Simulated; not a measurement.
# YbAs (Fm-3m): phonon-mediated transition temperature

What Tc do the phonons of YbAs (Fm-3m) give, and how does it depend on μ*? The cell shown first is a relaxed one, from steps not shown here.

Program: an electronic-structure code. Level of theory: DFT PBEsol, scalar-relativistic, plane waves, PAW, in the first sound run; inputs show where later runs differ. Results are calculated unless marked as measured.

## 1. The cell after earlier relaxation steps

It takes space group Fm-3m (No. 225, cubic). The conventional cell has a = 5.687 Å, b = 5.687 Å, c = 5.687 Å, α = 90.00°, β = 90.00°, γ = 90.00°. Nearest to Yb lie 6 As at 2.84 Å. Nearest to As lie 6 Yb at 2.84 Å. Farther neighbours are not listed.

## 2. Coupling and resistivity: PBEsol at its own relaxed cell

The run that gives the couplings also evaluates McMillan's and Allen and Dynes's formulas and, where asked, the Eliashberg equations, over a range of μ*.

Contents of input.yaml:

```yaml
crystal:
  lattice:
    - [0.0, 2.8437331651, 2.8437331651]
    - [2.8437331651, 0.0, 2.8437331651]
    - [2.8437331651, 2.8437331651, 0.0]
  atoms:
    - { symbol: Yb, position: [0.0, 0.0, 0.0] }
    - { symbol: As, position: [0.5, 0.5, 0.5] }
kpoints:
  mp_grid: { grid: [6, 6, 6] }
hamiltonian:
  xc: pbesol
scf:
  occupations: { method: methfessel_paxton, width: 0.2 }
output:
  eigenvalues: true
phonons:
  method: dfpt
  qmesh: [2, 2, 2]
  temperatures: { t_max: 1000, t_step: 50 }
  qpath:
    path:
      - [[0.0, 0.0, 0.0], [0.5, 0.0, 0.5], [0.625, 0.25, 0.625]]
      - [[0.375, 0.375, 0.75], [0.0, 0.0, 0.0], [0.5, 0.5, 0.5], [0.5, 0.25, 0.75], [0.5, 0.0, 0.5]]
    npoints: 10
  electrical_resistivity:
    mesh: [12, 12, 12]
    temperatures: [20.0, 50.0, 80.0, 100.0, 150.0, 200.0, 273.0, 300.0, 400.0, 500.0, 600.0, 800.0]
  superconductivity: { mesh: [12, 12, 12], eliashberg_equations: false }
```

Started as:

```console
> dft run input.yaml --threads 4 --pin off --max-ram 10240MiB --backend cpu --events-out ev --progress --plain --runs-dir out
```

Numbers of over 12 decimals in the logs are rounded to 6 here.

The program printed:

```text
Engine: dft, aarch64-unknown-linux-gnu
Pseudopotentials: kind: paw
Pseudopotential: Yb, paw, valence charge 24, recommended cutoff 420 eV (normal), Yb.paw
Pseudopotential: As, paw, valence charge 15, recommended cutoff 420 eV (normal), As.paw
Functional definition: PBEsol
  exchange = pbesol_x
  correlation = pbesol_c
Crystal: 2 atoms, lattice volume = 45.994 Å³
Basis set: ecut = 420 eV, 893 PW (Γ), exchange–correlation on 54×54×54 points (8 copies of the dense FFT grid, shifted against one another)
Bands: 24, of which v1, the nominal top of the filled ones, is band 20 counted from 1 (19 counted from 0)
Symmetry: 48 space group operations
k-points: 16 of 216
Non-local potential: Yb, projectors of the file, l = 0: 3, l = 1: 2, l = 2: 2, l = 3: 3
Non-local potential: As, projectors of the file, l = 0: 2, l = 1: 2, l = 2: 3, l = 3: 1
PAW form: soft (Blöchl's): semilocal exchange-correlation on the pseudo side does not see the compensation charge
PAW frozen core: Yb, regenerated for the run's functional, and the local potential with it (the file was generated under x = pbe(κ = 0.804, μ = 0.219515), c = pbe(β = 0.066725))
PAW frozen core: As, regenerated for the run's functional, and the local potential with it (the file was generated under x = pbe(κ = 0.804, μ = 0.219515), c = pbe(β = 0.066725))
PAW one-centre angular grid: Yb, 590 points (default); XC on 64 Gauss nodes
PAW one-centre angular grid: As, 590 points (default); XC on 64 Gauss nodes
Initial density: superposition of atomic densities (chi_scale 0.1, normalization cell)
Initial wavefunctions: pseudopotential atomic-orbital guess
Functional: x = pbesol(κ = 0.804, μ = 0.123457), c = pbesol(β = 0.046)
SCF iter   1: F=—  HF=-18492.756500 eV  |F-HF|=—  |Δ(HF+E_count)|=         —  Δρ=1.34e-1  dr2=8.23e0  ethr=3.10e-3  ⟨swp⟩=4.8  Hψ=1508  notcnv=0
preconditioner: auto → Kerker (q_TF=auto, 2.654 Å⁻¹)  [metal: Δε(μ)=0.013 eV  Ē_g=10.362 eV  σ=0.200 eV  W_gap=0.06  n_scr=14 (ndim 8)  ℏωp=28.5 eV  f_vac=0.000  D(μ)=19.88/eV (n_scr^D=536)]
SCF iter   2: F=—  HF=-18492.034697 eV  |F-HF|=—  |Δ(HF+E_count)|=   7.22e-1  S|Δr|=    0.00e0  Δρ=5.39e-2  dr2=1.57e0  ethr=3.10e-3  ⟨swp⟩=2.8  Hψ=712  notcnv=0
SCF iter   3: F=—  HF=-18491.862186 eV  |F-HF|=—  |Δ(HF+E_count)|=   1.73e-1  S|Δr|=    0.00e0  Δρ=7.16e-3  dr2=2.24e-2  ethr=3.10e-3  ⟨swp⟩=2.0  Hψ=585  notcnv=0
SCF iter   4: F=—  HF=-18491.862437 eV  |F-HF|=—  |Δ(HF+E_count)|=   2.51e-4  S|Δr|=    0.00e0  Δρ=4.06e-3  dr2=1.14e-2  ethr=5.74e-5  ⟨swp⟩=2.0  Hψ=699  notcnv=0
SCF iter   5: F=—  HF=-18491.866029 eV  |F-HF|=—  |Δ(HF+E_count)|=   3.59e-3  S|Δr|=    0.00e0  Δρ=3.04e-3  dr2=2.86e-3  ethr=2.93e-5  ⟨swp⟩=2.7  Hψ=694  notcnv=0
SCF iter   6: F=—  HF=-18491.864837 eV  |F-HF|=—  |Δ(HF+E_count)|=   1.19e-3  S|Δr|=    0.00e0  Δρ=4.03e-3  dr2=7.20e-3  ethr=7.33e-6  ⟨swp⟩=2.3  Hψ=687  notcnv=0
SCF iter   7: F=—  HF=-18491.863956 eV  |F-HF|=—  |Δ(HF+E_count)|=   8.80e-4  S|Δr|=    0.00e0  Δρ=4.38e-4  dr2=8.40e-5  ethr=7.33e-6  ⟨swp⟩=2.0  Hψ=487  notcnv=0
SCF iter   8: F=—  HF=-18491.863974 eV  |F-HF|=—  |Δ(HF+E_count)|=   1.80e-5  S|Δr|=    0.00e0  Δρ=9.47e-4  dr2=4.22e-4  ethr=2.15e-7  ⟨swp⟩=2.4  Hψ=624  notcnv=0
SCF iter   9: F=—  HF=-18491.863941 eV  |F-HF|=—  |Δ(HF+E_count)|=   3.28e-5  S|Δr|=    0.00e0  Δρ=5.40e-5  dr2=1.58e-6  ethr=2.15e-7  ⟨swp⟩=2.1  Hψ=506  notcnv=0
SCF iter  10: F=—  HF=-18491.863942 eV  |F-HF|=—  |Δ(HF+E_count)|=   3.72e-7  S|Δr|=    0.00e0  Δρ=2.27e-5  dr2=2.48e-7  ethr=4.05e-9  ⟨swp⟩=2.0  Hψ=615  notcnv=0
[...]
SCF 1 converged in 13 iterations: F = -18491.863942 eV  dr2 = 4.13e-12
  greatest PAW one-centre occupation: 0.999 electrons in one spin orbital (limit 2), on the As atom at site 1 (counted from 0), in its partial waves of l = 2
phonons: the bands overlap, so this run is a metal and interpolates without the dipole-dipole term. If the crystal is really an insulator or semiconductor, its LO-TO splitting is missing
NSCF: frozen V_eff on 16 k-points
NSCF: frozen V_eff on 30 k-points
DFPT response loops at q = (0, 0, 0) (fractional): preconditioner auto → Kerker (q_TF=auto, 2.654 Å⁻¹) (partly filled bands, converged f_vac=0.000); β = 1.00, the filter's whole step (`scf.mixing.beta` (0.50) is not read by the response loops under this deck's `scf.mixing.preconditioner`; to damp them name `kerker` or `kerker_dos`, under which they read `scf.mixing.beta`, and type it under 1.00, their step now; both keys bind the ground state too); Broyden in place of MSR1
NSCF: frozen V_eff on 136 k-points
DFPT response loops at q = (0, 0, -0.5) (fractional): mixed as the last ones told, above
NSCF: frozen V_eff on 92 k-points
DFPT response loops at q = (0, -0.5, -0.5) (fractional): mixed as the last ones told, above
[...]
SCF iter   4: F=—  HF=-18491.862437 eV  |F-HF|=—  |Δ(HF+E_count)|=   2.51e-4  S|Δr|=    0.00e0  Δρ=4.06e-3  dr2=1.14e-2  ethr=5.74e-5  ⟨swp⟩=2.0  Hψ=699  notcnv=0
SCF iter   5: F=—  HF=-18491.866029 eV  |F-HF|=—  |Δ(HF+E_count)|=   3.59e-3  S|Δr|=    0.00e0  Δρ=3.04e-3  dr2=2.86e-3  ethr=2.93e-5  ⟨swp⟩=2.7  Hψ=694  notcnv=0
SCF iter   6: F=—  HF=-18491.864837 eV  |F-HF|=—  |Δ(HF+E_count)|=   1.19e-3  S|Δr|=    0.00e0  Δρ=4.03e-3  dr2=7.20e-3  ethr=7.33e-6  ⟨swp⟩=2.3  Hψ=687  notcnv=0
SCF iter   7: F=—  HF=-18491.863956 eV  |F-HF|=—  |Δ(HF+E_count)|=   8.80e-4  S|Δr|=    0.00e0  Δρ=4.38e-4  dr2=8.40e-5  ethr=7.33e-6  ⟨swp⟩=2.0  Hψ=487  notcnv=0
SCF iter   8: F=—  HF=-18491.863974 eV  |F-HF|=—  |Δ(HF+E_count)|=   1.80e-5  S|Δr|=    0.00e0  Δρ=9.47e-4  dr2=4.22e-4  ethr=2.15e-7  ⟨swp⟩=2.4  Hψ=624  notcnv=0
SCF iter   9: F=—  HF=-18491.863941 eV  |F-HF|=—  |Δ(HF+E_count)|=   3.28e-5  S|Δr|=    0.00e0  Δρ=5.40e-5  dr2=1.58e-6  ethr=2.15e-7  ⟨swp⟩=2.1  Hψ=506  notcnv=0
SCF iter  10: F=—  HF=-18491.863942 eV  |F-HF|=—  |Δ(HF+E_count)|=   3.72e-7  S|Δr|=    0.00e0  Δρ=2.27e-5  dr2=2.48e-7  ethr=4.05e-9  ⟨swp⟩=2.0  Hψ=615  notcnv=0
SCF iter  11: F=—  HF=-18491.863942 eV  |F-HF|=—  |Δ(HF+E_count)|=   1.35e-8  S|Δr|=    0.00e0  Δρ=3.80e-6  dr2=6.41e-9  ethr=6.36e-10  ⟨swp⟩=2.6  Hψ=675  notcnv=0
SCF iter  12: F=—  HF=-18491.863942 eV  |F-HF|=—  |Δ(HF+E_count)|=   1.18e-9  S|Δr|=    0.00e0  Δρ=5.26e-7  dr2=1.25e-10  ethr=1.64e-11  ⟨swp⟩=2.4  Hψ=711  notcnv=0
SCF iter  13: F=-18491.863942 eV  HF=-18491.863942 eV  |F-HF|=3.64e-12  |Δ(HF+E_count)|=  2.55e-11  S|Δr|=    0.00e0  Δρ=1.16e-7  dr2=4.13e-12  ethr=1.00e-12  ⟨swp⟩=3.1  Hψ=1550  notcnv=0
SCF 2 converged in 13 iterations: F = -18491.863942 eV  dr2 = 4.13e-12
NSCF: frozen V_eff on 16 k-points
NSCF: frozen V_eff on 29 k-points
[...]
SCF converged after 13 iterations
[...]
100.00      2.7875e0              no      2.7875e0      2.7875e0      2.7875e0        3.2060e0          2.7994e0
    150.00      4.9726e0              no      4.9726e0      4.9726e0      4.9726e0        5.5845e0          4.9690e0
    200.00      7.0534e0              no      7.0534e0      7.0534e0      7.0534e0        7.8845e0          7.0405e0
    273.00      1.0010e1              no      1.0010e1      1.0010e1      1.0010e1        1.1181e1          9.9858e0
    300.00      1.1095e1              no      1.1095e1      1.1095e1      1.1095e1        1.2395e1          1.1067e1
    400.00      1.5133e1              no      1.5133e1      1.5133e1      1.5133e1        1.6925e1          1.5084e1
    500.00      1.9248e1              no      1.9248e1      1.9248e1      1.9248e1        2.1546e1          1.9169e1
    600.00      2.3486e1              no      2.3486e1      2.3486e1      2.3486e1        2.6300e1          2.3363e1
    800.00      3.2452e1              no      3.2452e1      3.2452e1      3.2452e1        3.6327e1          3.2193e1
  mean free path at 20 K (of a tensor a third of its trace): 3332 nm by what each carries, 2732 by the Fermi surface alone
  Hall coefficient in a weak field at 20 K (a third of the trace): 2.621e-10 m³/C (as a tensor it moves by 13.8 % between the two finest meshes); by each state's relaxation time: 2.744e-10 m³/C; by a constant relaxation time: 2.177e-10 m³/C
  mean free path at 50 K (of a tensor a third of its trace): 169 nm by what each carries, 139 by the Fermi surface alone
  Hall coefficient in a weak field at 50 K (a third of the trace): 2.823e-10 m³/C (as a tensor it moves by 4.1 % between the two finest meshes); by each state's relaxation time: 2.766e-10 m³/C; by a constant relaxation time: 2.175e-10 m³/C
  mean free path at 80 K (of a tensor a third of its trace): 55.0 nm by what each carries, 48.1 by the Fermi surface alone
  Hall coefficient in a weak field at 80 K (a third of the trace): 2.635e-10 m³/C (as a tensor it moves by 0.3 % between the two finest meshes); by each state's relaxation time: 2.556e-10 m³/C; by a constant relaxation time: 2.178e-10 m³/C
  mean free path at 100 K (of a tensor a third of its trace): 36.3 nm by what each carries, 32.6 by the Fermi surface alone
  Hall coefficient in a weak field at 100 K (a third of the trace): 2.551e-10 m³/C (as a tensor it moves by 0.9 % between the two finest meshes); by each state's relaxation time: 2.470e-10 m³/C; by a constant relaxation time: 2.183e-10 m³/C
  mean free path at 150 K (of a tensor a third of its trace): 19.9 nm by what each carries, 18.3 by the Fermi surface alone
  Hall coefficient in a weak field at 150 K (a third of the trace): 2.467e-10 m³/C (as a tensor it moves by 2.1 % between the two finest meshes); by each state's relaxation time: 2.385e-10 m³/C; by a constant relaxation time: 2.199e-10 m³/C
  mean free path at 200 K (of a tensor a third of its trace): 14.0 nm by what each carries, 12.9 by the Fermi surface alone
  Hall coefficient in a weak field at 200 K (a third of the trace): 2.453e-10 m³/C (as a tensor it moves by 2.3 % between the two finest meshes); by each state's relaxation time: 2.372e-10 m³/C; by a constant relaxation time: 2.222e-10 m³/C
  mean free path at 273 K (of a tensor a third of its trace): 9.86 nm by what each carries, 9.07 by the Fermi surface alone
  Hall coefficient in a weak field at 273 K (a third of the trace): 2.473e-10 m³/C (as a tensor it moves by 1.9 % between the two finest meshes); by each state's relaxation time: 2.393e-10 m³/C; by a constant relaxation time: 2.268e-10 m³/C
  mean free path at 300 K (of a tensor a third of its trace): 8.92 nm by what each carries, 8.18 by the Fermi surface alone
  Hall coefficient in a weak field at 300 K (a third of the trace): 2.488e-10 m³/C (as a tensor it moves by 1.8 % between the two finest meshes); by each state's relaxation time: 2.408e-10 m³/C; by a constant relaxation time: 2.289e-10 m³/C
  mean free path at 400 K (of a tensor a third of its trace): 6.64 nm by what each carries, 6.00 by the Fermi surface alone
  Hall coefficient in a weak field at 400 K (a third of the trace): 2.572e-10 m³/C (as a tensor it moves by 1.2 % between the two finest meshes); by each state's relaxation time: 2.494e-10 m³/C; by a constant relaxation time: 2.389e-10 m³/C
  mean free path at 500 K (of a tensor a third of its trace): 5.36 nm by what each carries, 4.72 by the Fermi surface alone
  Hall coefficient in a weak field at 500 K (a third of the trace): 2.703e-10 m³/C (as a tensor it moves by 1.0 % between the two finest meshes); by each state's relaxation time: 2.627e-10 m³/C; by a constant relaxation time: 2.527e-10 m³/C
  mean free path at 600 K (of a tensor a third of its trace): 4.54 nm by what each carries, 3.87 by the Fermi surface alone
  Hall coefficient in a weak field at 600 K (a third of the trace): 2.879e-10 m³/C (as a tensor it moves by 1.2 % between the two finest meshes); by each state's relaxation time: 2.806e-10 m³/C; by a constant relaxation time: 2.698e-10 m³/C
  mean free path at 800 K (of a tensor a third of its trace): 3.59 nm by what each carries, 2.80 by the Fermi surface alone
  Hall coefficient in a weak field at 800 K (a third of the trace): 3.364e-10 m³/C (as a tensor it moves by 2.4 % between the two finest meshes); by each state's relaxation time: 3.298e-10 m³/C; by a constant relaxation time: 3.120e-10 m³/C
  the resistivity times a path that all electrons share, by the Fermi surface of the deck's mesh alone (a third of the trace): 9.081e-16 Ω·m²
  not converged in the mesh (λ; λ_tr; the resistivity at 20 K by 11.94 %; the resistivity at 50 K by 15.55 %; the resistivity at 80 K by 17.65 %; the resistivity at 100 K by 18.20 %; the resistivity at 150 K by 18.83 %; the resistivity at 200 K by 19.17 %; the resistivity at 273 K by 19.47 %; the resistivity at 300 K by 19.53 %; the resistivity at 400 K by 19.67 %; the resistivity at 500 K by 19.76 %; the resistivity [...]
  vibrations of 8 cells: unjudged by the run; compare a larger repeat
  the changes of the potential over all sites missed a rigid shift's by 0.00 % (the site terms' by 0.04 %)
--- Superconductivity: potentials and phonons of a 2×2×2 supercell ---
  pairing by harmonic phonons, in the closed forms alone; spin fluctuations are left out, and so is spin–orbit coupling
           mesh         λ    ħω_log (meV)  μ* declared at (meV)
       12×12×12    0.1514          13.675               16.067
          6×6×6    0.1109          13.706               15.938
          3×3×3    0.0944          14.509               16.381
  λ by the species' shares of the modes' patterns: Yb 0.0700, As 0.0814
  transition temperature on the deck's mesh (K), isotropic and anisotropic, restricted to the Fermi surface (FSR) and over the full bandwidth (FBW), and the last with the density of states resolved in a narrower window:
        μ*   McMillan   Allen–Dynes      iso. FSR      iso. FBW    aniso. FSR    aniso. FBW  narrow window
      0.08      0.000         0.000             -             -             -             -              -
      0.10      0.000         0.000             -             -             -             -              -
      0.12      0.000         0.000             -             -             -             -              -
      0.13      0.000         0.000             -             -             -             -              -
      0.14          -             -             -             -             -             -              -
      0.16          -             -             -             -             -             -              -
      0.20          -             -             -             -             -             -              -
  not judged without the Eliashberg equations: between neighbouring meshes, the two finest first, λ moves by 26.70 % and 14.93 %
  vibrations of 8 cells: unjudged by the run; compare a larger repeat
  the changes of the potential over all sites missed a rigid shift's by 0.00 % (the site terms' by 0.04 %)
[key lines of the parts left out:]
Free energy (F): -18491.863942 eV
Fermi energy:    12.310280 eV
```

It took 92 s on 4 threads of Arm Neoverse V2, shared host; peak memory 1.9 GiB; 5.5 min of CPU time.

Reading the cycles: dr2 is the Hartree energy of the density residual (eV), the measure of convergence; HF is the Harris–Foulkes estimate of the energy, which meets the free energy F at convergence.

Numbers from this step:

* volume per atom: 23.00 Å³
* metallic on mesh: yes
* gap on the k-mesh: 0 eV
* zero point energy: 0.04559 eV/cell
* share of imaginary modes in the plain interpolation between solved wavevectors: 0
* highest frequency, solved or plainly interpolated: 179 cm⁻¹
* Debye temperature (second moment): 242 K
* resistivity at 300 K: 11.1 μΩ cm
* coupling constant λ: 0.1514
* density of states at the Fermi level: 1.673 states/eV a spin and cell
* log mean phonon energy ħω_log: 13.67 meV
* transport coupling constant λ_tr: 0.1788, 0.1788, 0.1788 (xx, yy, zz)
* Drude plasma energy: 4.118, 4.118, 4.118 eV (xx, yy, zz)
* resistivity times mean free path: 9.081, 9.081, 9.081 × 10⁻¹⁶ Ω m² (xx, yy, zz)
* second-moment phonon energy ħω₂: 16.07 meV
* coupling λ by branch: 0.0286, 0.0231, 0.0197, 0.0353, 0.0257, 0.019 (branches by rank of frequency)

An empty cell: under 1 mK by a formula, or no transition down to the floor of the Eliashberg search. Transition temperatures:

| μ* | McMillan Tc (K) | Allen–Dynes Tc (K) |
| --- | --- | --- |
| 0.08 | - | - |
| 0.1 | - | - |
| 0.12 | - | - |
| 0.13 | - | - |
| 0.14 | - | - |
| 0.16 | - | - |
| 0.2 | - | - |

[end of part 1 of 2]

[Logs are printed without paths, hosts, clocks, repeated set-up lines and the standing remarks that a program may print on its own settings, such as how far it seeks lower states.]

[Hosts, paths, dates, database ids (printed as entryN), source tags and the programs' standing remarks are cut or masked in the printed files.]
